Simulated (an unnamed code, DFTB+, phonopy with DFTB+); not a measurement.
# MgAl2C2 (P-3m1): a ladder of cost for phonons, part 2 of 3

Aim: how near do cheap force models come to DFT for the phonons of MgAl2C2 (P-3m1)?

unnamed code; DFT PBEsol, scalar-relativistic, plane waves, PAW (first level; the others are named where they enter).

So far. Step 4 (Relaxation): Little changed from the start: no atom moved by 0.005 Å and no cell edge by 0.1 %. Step 5 (Tight relaxation): The pressure is down to 0.002 GPa, small enough for phonons.

### Step 6. Linear response in the unnamed code

Linear response needs no supercell and no finite shift, so it serves as the reference. The response to a field is asked too, for the Born charges and infrared strengths. Its interpolated bands hold the LO-TO term, so only solved modes are compared with the displaced cells.

Input file input.yaml:

```yaml
crystal:
  lattice:
    - [3.3754470101, 0.0, 0.0]
    - [-1.687723505, 2.9232228599, 0.0]
    - [0.0, 0.0, 5.7735502312]
  atoms:
    - { symbol: Mg, position: [0.0, 0.0, 0.0] }
    - { symbol: Al, position: [0.3333333333, 0.6666666667, 0.3499672169] }
    - { symbol: Al, position: [0.6666666667, 0.3333333333, 0.6500327831] }
    - { symbol: C, position: [0.3333333333, 0.6666666667, 0.7306930402] }
    - { symbol: C, position: [0.6666666667, 0.3333333333, 0.2693069598] }
kpoints:
  mp_grid: { grid: [9, 9, 4] }
hamiltonian:
  xc: pbesol
scf:
  occupations: { method: fixed }
output:
  eigenvalues: true
phonons:
  method: dfpt
  dielectric: true
  rigid_motions: translations
  qmesh: [3, 3, 2]
  temperatures: { t_max: 1000, t_step: 50 }
  qpath:
    path:
      - [[0.0, 0.0, 0.0], [0.5, 0.0, 0.0], [0.33333333, 0.33333333, 0.0], [0.0, 0.0, 0.0], [0.0, 0.0, 0.5], [0.5, 0.0, 0.5], [0.33333333, 0.33333333, 0.5], [0.0, 0.0, 0.5]]
      - [[0.5, 0.0, 0.5], [0.5, 0.0, 0.0]]
      - [[0.33333333, 0.33333333, 0.5], [0.33333333, 0.33333333, 0.0]]
    npoints: 12
```

On the command line:

```bash
$ dft run input.yaml --threads 2 --pin off --max-ram 5120MiB --backend cpu --events-out ev --progress --plain --runs-dir out
```

Numbers of over 12 decimals in the logs are rounded to 6 here.

Log:

```text
Warning: phonons: the dynamical matrix that this run interpolates holds no multipole term above the dipole-dipole one, and a site of this crystal is no centre of inversion, so its interpolated transverse optical and acoustic branches and sound speeds can stay off near Gamma, and the density of states and the thermodynamics with them. What a run solves at a wave vector of phonons.qpoints, Gamma apart, where the deck admits one, is free of this, and under fd what a larger phonons.supercell samples
[...]
Crystal: 5 atoms, lattice volume = 56.969 Å³
Basis set: ecut = 420 eV, 1135 PW (Γ), exchange–correlation on 48×48×80 points (8 copies of the dense FFT grid, shifted against one another)
Bands: 17, of which v1, the nominal top of the filled ones, is band 12 counted from 1 (11 counted from 0)
Symmetry: 12 space group operations
k-points: 95 of 324 (irreducible under 2 space group operations, time reversal used)
[...]
SCF iter   1: F=—  HF=-3454.915173 eV  |F-HF|=—  |Δ(HF+E_count)|=         —  Δρ=7.21e-3  dr2=4.07e-2  ethr=1.77e-3  ⟨swp⟩=5.0  Hψ=7675  notcnv=0  defer=275
[...]
SCF iter   8: F=-3454.903014 eV  HF=-3454.903014 eV  |F-HF|=5.46e-12  |Δ(HF+E_count)|=  6.92e-10  Δρ=1.95e-7  dr2=8.48e-12  ethr=1.00e-12  ⟨swp⟩=11.0  Hψ=10819  notcnv=0
SCF 1 converged in 8 iterations: F = -3454.903014 eV  dr2 = 8.48e-12
[...]
NSCF: frozen V_eff on 4 k-points
DFPT response loops at Γ: preconditioner auto → Resta (q_TF=auto, 2.362 Å⁻¹)  ε∞=5.9 (no band partly filled); β = 1.00, the filter's whole step (`scf.mixing.beta` (0.50) is not read by the response loops at its default; to damp them type it under 1.00, their step now; it binds the ground state too); Broyden in place of MSR1
── the response to a field inside a basis, on 12×12×6 k-points: an SCF that follows is theirs, and a resumed run solves both again ──
Bands: 13, of which v1, the nominal top of the filled ones, is band 12 counted from 1 (11 counted from 0)
k-points: 234 of 864 (irreducible under 4 space group operations)
[...]
Eigensolver: Dense (234 Hₖ)
SCF iter   1: F=—  HF=-3454.901341 eV  |F-HF|=—  |Δ(HF+E_count)|=         —  Δρ=1.65e-4  dr2=3.17e-6  ethr=1.00e-1
[...]
SCF iter   4: F=-3454.901343 eV  HF=-3454.901343 eV  |F-HF|=8.35e-10  |Δ(HF+E_count)|=   4.25e-8  Δρ=2.01e-6  dr2=2.08e-9  ethr=7.55e-10
SCF 1 converged in 4 iterations: F = -3454.901343 eV  dr2 = 2.08e-9
[...]
WARN: field response: ε∞ stands inside a basis, on 12×12×6 points; the force constants stand on the 9×9×4 k-mesh, whose period is 10.98 times the interband length at k = (0.0000, 0.0000, 0.0000), direct gap 3.551 eV, under 14: take them and everything formed from them as unconverged, and compare with a denser kpoints.mp_grid
[...]
DFPT response loops at q = (0, 0, -0.5) (fractional): preconditioner auto → Resta (q_TF=auto, 2.362 Å⁻¹)  ε∞=5.9 (no band partly filled); β = 1.00, the filter's whole step (`scf.mixing.beta` (0.50) is not read by the response loops at its default; to damp them type it under 1.00, their step now; it binds the ground state too); Broyden in place of MSR1
[...]
SCF converged after 8 iterations
Free energy (F): -3454.903014 eV
[...]
Internal energy: -3454.903014 eV  (E = F + TS)
E sigma→0 (E₀):  -3454.903014 eV
Fermi energy:    8.603446 eV
[...]
--- Band table (eV; the first three rows and the last of 95) ---
  k-point 0: bands = [... 8 lower, 7.5162, 8.3932, 8.4076, 8.4076, 11.9584, 13.1202, 15.2238, 15.2238, ... 1 higher]
  k-point 1: bands = [... 8 lower, 7.5913, 7.5913, 8.3142, 8.3142, 12.5949, 13.5608, 15.1549, 15.1549, ... 1 higher]
  k-point 2: bands = [... 8 lower, 7.6931, 7.6931, 8.1942, 8.1942, 12.9949, 13.9418, 15.1487, 15.1487, ... 1 higher]
  k-point 94: bands = [... 8 lower, 4.9929, 5.8499, 6.5090, 7.5069, 12.1015, 12.3556, 14.5201, 14.8802, ... 1 higher]
--- Phonons (Γ-DFPT): 6 representative perturbations + reference, on 95 of 324 k-points (Σ response iterations 18) ---
  k mesh reduced under 2 symmetry operations, with k and −k counted as one. Each operation leaves every solved perturbation unchanged. A smaller set is not considered because the run solves the response to a homogeneous field
  ASR residual: 2.086e-4 → 0.000e0 eV/Å²; symmetrization residual: 1.760e-5 eV/Å²
  ASR residual per site (eV/Å²): 7.78e-5 1.51e-4 1.51e-4 2.09e-4 2.09e-4
  Γ frequencies (cm⁻¹): 0.00 0.00 0.00 219.57 219.57 286.65 303.10 303.10 381.55 482.15 563.89 644.41 644.41 648.39 648.39
  ε∞ (high-frequency dielectric tensor):
        7.690151     0.000000     0.000000
        0.000000     7.690151     0.000000
        0.000000     0.000000     8.946457
  ε⁰ (static dielectric tensor: ions relaxed, cell fixed):
       16.269235     0.000000     0.000000
        0.000000    16.269235     0.000000
        0.000000     0.000000    31.748976
  ε⁰ − ε∞ (ionic part):
        8.579084    -0.000000     0.000000
       -0.000000     8.579084     0.000000
        0.000000     0.000000    22.802519
  softest optical mode at Γ: 219.57 cm⁻¹; the repairs (sum rule, projections) moved no ω² at Γ by more than (3.27 cm⁻¹)²
  Born effective charges Z* (e; rows j = field, columns β = displacement):
    site 0:
         2.01864    0.00000    0.00000
         0.00000    2.01864    0.00000
         0.00000    0.00000    2.78696
    site 1:
         2.26575    0.00000    0.00000
         0.00000    2.26575    0.00000
         0.00000    0.00000    1.99683
    site 2:
         2.26575    0.00000    0.00000
         0.00000    2.26575    0.00000
         0.00000    0.00000    1.99683
    site 3:
        -3.27507   -0.00000   -0.00000
        -0.00000   -3.27507   -0.00000
        -0.00000   -0.00000   -3.39030
    site 4:
        -3.27507   -0.00000   -0.00000
        -0.00000   -3.27507   -0.00000
        -0.00000   -0.00000   -3.39030
  Z* charge neutrality: 2.732e-3 e pre-enforcement
  solved inside a basis spanned on kpoints, on 12×12×6 k-points, its susceptibility summed on 14×14×8: ε∞ is read to err by 3.1e-2, Z* by 1.6e-2 e (field_mesh: kpoints solves on kpoints); Z* is corrected for what the basis lacks
  optical modes at Γ without the LO–TO term, one row a degenerate level:
      ω (cm⁻¹)  modes    IR ((D/Å)²/amu)
        219.57      2            11.0062
        286.65      1            45.5044
        303.10      2             0.0000
        381.55      1             0.0000
        482.15      1            12.8432
        563.89      1             0.0000
        644.41      2             0.0000
        648.39      2            96.6989
  optical modes at Γ + LO–TO along q̂ = [1.0000, 0.0000, 0.0000]:
      ω (cm⁻¹)  modes    IR ((D/Å)²/amu)
        219.57      1             5.5031
        253.66      1             1.9591
        286.65      1            45.5044
        303.10      2             0.0000
        381.55      1             0.0000
        482.15      1            12.8432
        563.89      1             0.0000
        644.41      2             0.0000
[...]
optical modes at Γ + LO–TO along q̂ = [0.0000, 1.0000, 0.0000]:
      ω (cm⁻¹)  modes    IR ((D/Å)²/amu)
[...]
563.89      1             0.0000
        644.41      2             0.0000
        648.39      1            48.3494
        816.37      1            51.8934
  optical modes at Γ + LO–TO along q̂ = [0.0000, 0.0000, 1.0000]:
      ω (cm⁻¹)  modes    IR ((D/Å)²/amu)
        219.57      2            11.0062
        303.10      2             0.0000
        381.55      1             0.0000
        421.91      1             6.1504
        563.89      1             0.0000
        617.09      1            52.1972
        644.41      2             0.0000
        648.39      2            96.6989
--- Phonons (arbitrary-q DFPT): 6 irreducible q on the 3×3×2 mesh ---
  q = [0.0000, 0.0000, 0.0000] (star 1, of the zone-centre solve; hermiticity 1.08e-6, symmetrization 6.19e-7): -0.00 -0.00 0.00 219.57 219.57 286.65 303.10 303.10 381.55 482.15 563.89 644.41 644.41 648.39 648.39
  q = [0.0000, 0.0000, -0.5000] (star 1, 6 solved perturbations in 414 linear systems a pass and spin channel, the states on 95 of 324 k-point pairs; hermiticity 2.51e-6, symmetrization 7.80e-7): 124.64 124.64 169.35 169.35 213.19 270.82 315.74 315.74 444.39 572.33 618.85 640.72 640.72 651.12 651.12
  q = [0.0000, 0.3333, 0.0000] (star 6, 9 solved perturbations on 180 of 324 k-point pairs; hermiticity 1.55e-7, symmetrization 3.07e-11): 173.44 190.93 219.80 219.89 301.16 335.41 347.20 368.49 424.00 513.81 521.54 633.82 652.13 687.13 759.64
[...]
sum rule: each row above includes the acoustic sum rule's correction from the zone centre's row sums; it moved no ω² by more than (2.17 cm⁻¹)²
  mesh force constants: q→R imaginary residual 1.26e-16; ASR residual 2.086e-4 → 0.000e0 eV/Å²; symmetrization residual 1.066e-14 eV/Å²
  interpolated dispersion: 112 rows × 15 modes
  density of states and harmonic sums: on the 21×21×12 q-mesh, interpolated from the force constants of a 3×3×2 supercell (with the dipole–dipole term)
  largest difference from the sums on the solved wave vectors: F 2.90e-2 eV, S 4.36e-5 and C_V 1.41e-5 eV/K
  zero-point energy: 0.393197 eV/cell   skipped modes (ω ≤ 0): 3   left out of the sums: 3.78e-5 of the cell's modes: C_V's classical limit lies that fraction below 3 k_B per atom; for a crystal, a wire or a layer, F and S can be off by more, and a phonons.interpolated_qmesh denser along its periods is the remedy for the sampling
```

The job ended after 4.8 min (2 threads of Intel Xeon Platinum 8488C (Sapphire Rapids), shared host; peak memory 1.2 GiB; 9.3 min of CPU time).

Worked out from the results:

```yaml
sum_rule_residual_before_enforcement: 2.09e-4 eV/Å²
miss_of_the_charge_sum_rule: 0.002732 e
estimated_error_of_the_dielectric_tensor: 0.03106
estimated_error_of_the_born_charges: 0.01641 e
lowest_frequency_on_the_path: 0 cm⁻¹
share_of_modes_beyond_3i_cm_minus1_on_the_dense_interpolated_mesh: 0
mean_frequency: 422.8 cm⁻¹
debye_temperature_second_moment: 861 K
logarithmic_mean_frequency: 375.8 cm⁻¹
highest_optical_zone_centre_mode_no_lo_to_term: 648.4 cm⁻¹
lowest_optical_zone_centre_mode: 219.6 cm⁻¹
mean_high_frequency_dielectric_constant: 8.109
largest_born_charge_in_size_third_of_the_trace: 3.313 e
mean_static_dielectric_constant: 21.43
```

Frequencies (cm⁻¹) at each irreducible wavevector; negative means imaginary. Frequencies by wavevector:

| q (fractions) | star | mode 1 | mode 2 | mode 3 | mode 4 | mode 13 | mode 14 | mode 15 |
| --- | --- | --- | --- | --- | --- | --- | --- | --- |
| 0 0 0 | 1 | 0 | 0 | 0 | 219.6 | 644.4 | 648.4 | 648.4 |
| 0 0 -0.5 | 1 | 124.6 | 124.6 | 169.3 | 169.3 | 640.7 | 651.1 | 651.1 |
| 0 0.3333 0 | 6 | 173.4 | 190.9 | 219.8 | 219.9 | 652.1 | 687.1 | 759.6 |
| 0 0.3333 -0.5 | 6 | 137.1 | 161.3 | 213 | 259.6 | 648 | 704.1 | 734.3 |
| 0.3333 0.3333 0 | 2 | 177.5 | 184.1 | 184.1 | 323.8 | 663.7 | 678.3 | 717.9 |
| 0.3333 0.3333 -0.5 | 2 | 206.4 | 206.4 | 236.1 | 304.4 | 654.8 | 692.5 | 710.4 |

No LO-TO term; unit eigenvectors of the mass-weighted matrix. Modes at Γ, with each element's share of the kinetic energy:

| mode | frequency (cm⁻¹) | Mg % | Al % | C % |
| --- | --- | --- | --- | --- |
| 1 | 0.0 | 24 | 53 | 23 |
| 2 | 0.0 | 24 | 53 | 23 |
| 3 | 0.0 | 24 | 53 | 23 |
| 4 | 219.6 | 76 | 16 | 8 |
| 5 | 219.6 | 76 | 16 | 8 |
| 6 | 286.6 | 47 | 0 | 53 |
| 7 | 303.1 | 0 | 70 | 30 |
| 8 | 303.1 | 0 | 70 | 30 |
| 9 | 381.6 | 0 | 88 | 12 |
| 10 | 482.1 | 29 | 47 | 24 |
| 11 | 563.9 | 0 | 12 | 88 |
| 12 | 644.4 | 0 | 30 | 70 |
| 13 | 644.4 | 0 | 30 | 70 |
| 14 | 648.4 | 0 | 31 | 69 |
| 15 | 648.4 | 0 | 31 | 69 |

Displacements in mode 4 (219.6 cm⁻¹), the largest set to 1:
```
Mg1 -0.04  1.00  0.00
Al2  0.01 -0.31  0.00
Al3  0.01 -0.31  0.00
C4   0.01 -0.32  0.00
C5   0.01 -0.32  0.00
```

Displacements in mode 11 (563.9 cm⁻¹), the largest set to 1:
```
Mg1  0.00  0.00  0.00
Al2  0.00  0.00  0.25
Al3  0.00  0.00 -0.25
C4   0.00  0.00  1.00
C5   0.00  0.00 -1.00
```

Transverse modes. Lines of the infrared spectrum (strongest = 100):

| position (cm⁻¹) | label | IR intensity ((D/Å)²/amu), degenerate modes summed, relative |
| --- | --- | --- |
| 220 | Eu | 11 |
| 287 | A2u | 47 |
| 303 | Eg | 0.0 |
| 382 | A1g | 0.0 |
| 482 | A2u | 13 |
| 564 | A1g | 0.0 |
| 644 | Eg | 0.0 |
| 648 | Eu | 100 |

The lowest mode on the 3×3×2 mesh, acoustic ones at Γ apart, lies at 125 cm⁻¹.

### Step 7. Relaxing the atoms, DFTB+ GFN1-xTB

The cell is kept, and the atoms are brought to rest at this level, so that the force constants belong to its own geometry. Extended tight binding keeps a minimal basis and fitted matrix elements, to save cost against DFT; its parameters were fitted to molecules.

This step: GFN1-xTB tight binding, periodic (DFTB+ 25.1).

Input file relax.py:

```python
import os
import numpy as np
from ase.io import read, write
from ase.units import Rydberg
from ase.calculators.dftb import Dftb
from ase.constraints import FixSymmetry
from ase.optimize import BFGS

def calculator(label):
    return Dftb(label=label, directory=label, kpts={'size': (9, 9, 4), 'gamma': True}, Hamiltonian_='xTB', Hamiltonian_Method='GFN1-xTB', Hamiltonian_SCCTolerance=1e-8, Hamiltonian_MaxSCCIterations=200, Hamiltonian_Filling='Fermi { Temperature [K] = 300 }', Hamiltonian_Mixer='Broyden { MixingParameter = 0.1 }')

atoms = read('POSCAR')
atoms.set_constraint(FixSymmetry(atoms))
atoms.calc = calculator('relax')
opt = BFGS(atoms, trajectory='relax.traj')
if not opt.run(fmax=0.002, steps=60):
    raise RuntimeError('relaxation not converged')
print('cell', atoms.cell.cellpar().round(4), 'volume per atom', round(atoms.get_volume() / len(atoms), 4))
atoms.set_constraint()
if not os.environ.get('OMPI_COMM_WORLD_RANK', '0').strip('0'):
    write('POSCAR_relaxed', atoms, format='vasp', direct=True, parallel=False)
```

Input file POSCAR:

```
Mg Al C 
 1.0000000000000000
     3.3754470100954723   -0.0000000000000000   -0.0000000000000000
    -1.6877235050477362    2.9232228598709074    0.0000000000000000
    -0.0000000000000000    0.0000000000000000    5.7735502311704305
 Mg  Al  C  
   1   2   2
Direct
  0.0000000000000000 -0.0000000000000000 -0.0000000000000000
  0.3333333333333333  0.6666666666666666  0.3499672169288919
  0.6666666666666666  0.3333333333333333  0.6500327830711081
  0.3333333333333333  0.6666666666666666  0.7306930402248265
  0.6666666666666666  0.3333333333333333  0.2693069597751734
```

On the command line:

```bash
$ OMP_NUM_THREADS=2 python relax.py
```

Log:

```text
[clock times left out]
Step          Energy          fmax
BFGS:    0     -200.069377        0.138341
BFGS:    1     -200.070277        0.130998
BFGS:    2     -200.069400        0.317978
BFGS:    3     -200.077828        0.082212
BFGS:    4     -200.079008        0.056745
BFGS:    5     -200.079265        0.040210
BFGS:    6     -200.079350        0.034334
BFGS:    7     -200.079554        0.000442
cell [  3.3754   3.3754   5.7736  90.      90.     120.    ] volume per atom 11.3937
```

Relaxation path:

| step | energy less that of the first step (eV) | largest force (eV/Å) |
| --- | --- | --- |
| 1 | 0.0000 | 0.1383 |
| 2 | -0.0009 | 0.1310 |
| 3 | 0.0000 | 0.3180 |
| 4 | -0.0085 | 0.0822 |
| 5 | -0.0096 | 0.0567 |
| 6 | -0.0099 | 0.0402 |
| 7 | -0.0100 | 0.0343 |
| 8 | -0.0102 | 0.0004 |

The atoms that moved most (Å):

| atom | dx | dy | dz | length |
| --- | --- | --- | --- | --- |
| C4 | 0.000 | 0.000 | -0.037 | 0.037 |
| C5 | 0.000 | 0.000 | 0.037 | 0.037 |
| Al3 | 0.000 | 0.000 | -0.031 | 0.031 |
| Al2 | 0.000 | 0.000 | 0.031 | 0.031 |

The relaxed structure:

```
Mg Al C
1.0
     3.37545    0.00000    0.00000
    -1.68772    2.92322    0.00000
     0.00000    0.00000    5.77355
Mg Al C
1 2 2
Direct
  0.00000 0.00000 0.00000
  0.33333 0.66667 0.35530
  0.66667 0.33333 0.64470
  0.33333 0.66667 0.72426
  0.66667 0.33333 0.27574
```

The free energy falls by 2.0 meV an atom, and the optimiser's largest gradient ends at 4.4e-4 eV/Å.

### Step 8. Forces on displaced supercells, DFTB+ GFN1-xTB

Moving one atom of a 3×3×2 supercell by 0.01 Å and reading all forces gives a row of force constants; symmetry keeps the number of cells small.

Input file forces.py:

```python
import os
import numpy as np
from ase.io import read, write
from ase.units import Rydberg
from ase.calculators.dftb import Dftb
from glob import glob

def calculator(label):
    return Dftb(label=label, directory=label, kpts={'size': (3, 3, 2), 'gamma': True}, Hamiltonian_='xTB', Hamiltonian_Method='GFN1-xTB', Hamiltonian_SCCTolerance=1e-8, Hamiltonian_MaxSCCIterations=200, Hamiltonian_Filling='Fermi { Temperature [K] = 300 }', Hamiltonian_Mixer='Broyden { MixingParameter = 0.1 }')

forces = []
for name in sorted(glob('POSCAR-*')):
    atoms = read(name, format='vasp')
    atoms.calc = calculator(name.replace('POSCAR', 'disp'))
    forces.append(atoms.get_forces())
    print(name, 'energy', round(atoms.get_potential_energy(), 6), 'eV  largest force', round(float(abs(forces[-1]).max()), 5), 'eV/A', flush=True)
np.save('forces.npy', np.array(forces))
```

Input file POSCAR:

```
Mg Al C 
 1.0000000000000000
     3.3754470282162776    0.0000000000000000    0.0000000000000000
    -1.6877235141081388    2.9232228755639862    0.0000000000000000
     0.0000000000000000    0.0000000000000000    5.7735501999999999
 Mg  Al  C  
   1   2   2
Direct
  0.0000000000000000  0.0000000000000000  0.0000000000000000
  0.3333333333333333  0.6666666666666666  0.3553030000000000
  0.6666666666666666  0.3333333333333333  0.6446970000000000
  0.3333333333333333  0.6666666666666666  0.7242637000000000
  0.6666666666666666  0.3333333333333333  0.2757363000000000
```

Input file displace.py:

```python
import phonopy
from phonopy.interface.calculator import read_crystal_structure, write_supercells_with_displacements
cell, info = read_crystal_structure('POSCAR', interface_mode='vasp')
ph = phonopy.Phonopy(cell, supercell_matrix=[3, 3, 2], primitive_matrix='P')
ph.generate_displacements(distance=0.01)
write_supercells_with_displacements('vasp', ph.supercell, ph.supercells_with_displacements)
ph.save('phonopy_disp.yaml')
print(len(ph.supercells_with_displacements), 'displaced supercells of', len(ph.supercell), 'atoms')
```

On the command line:

```bash
$ python displace.py
$ OMP_NUM_THREADS=2 python forces.py
```

Log:

```text
POSCAR-001 energy -3601.431818 eV  largest force 0.03176 eV/A
POSCAR-002 energy -3601.431359 eV  largest force 0.12643 eV/A
POSCAR-003 energy -3601.431377 eV  largest force 0.12583 eV/A
POSCAR-004 energy -3601.43146 eV  largest force 0.11474 eV/A
POSCAR-005 energy -3601.431475 eV  largest force 0.11735 eV/A
```

The largest force components lie between 0.032 and 0.13 eV/Å.

(Part 2 of 3 ends here.)

[Host names and launcher messages were left out of these logs when they were recorded.]

[Logs are printed without paths, hosts, clocks, repeated set-up lines and the standing remarks that a program may print on its own settings, such as how far it seeks lower states.]

[Hosts, paths, dates, database ids (printed as entryN), source tags and the programs' standing remarks are cut or masked in the printed files.]
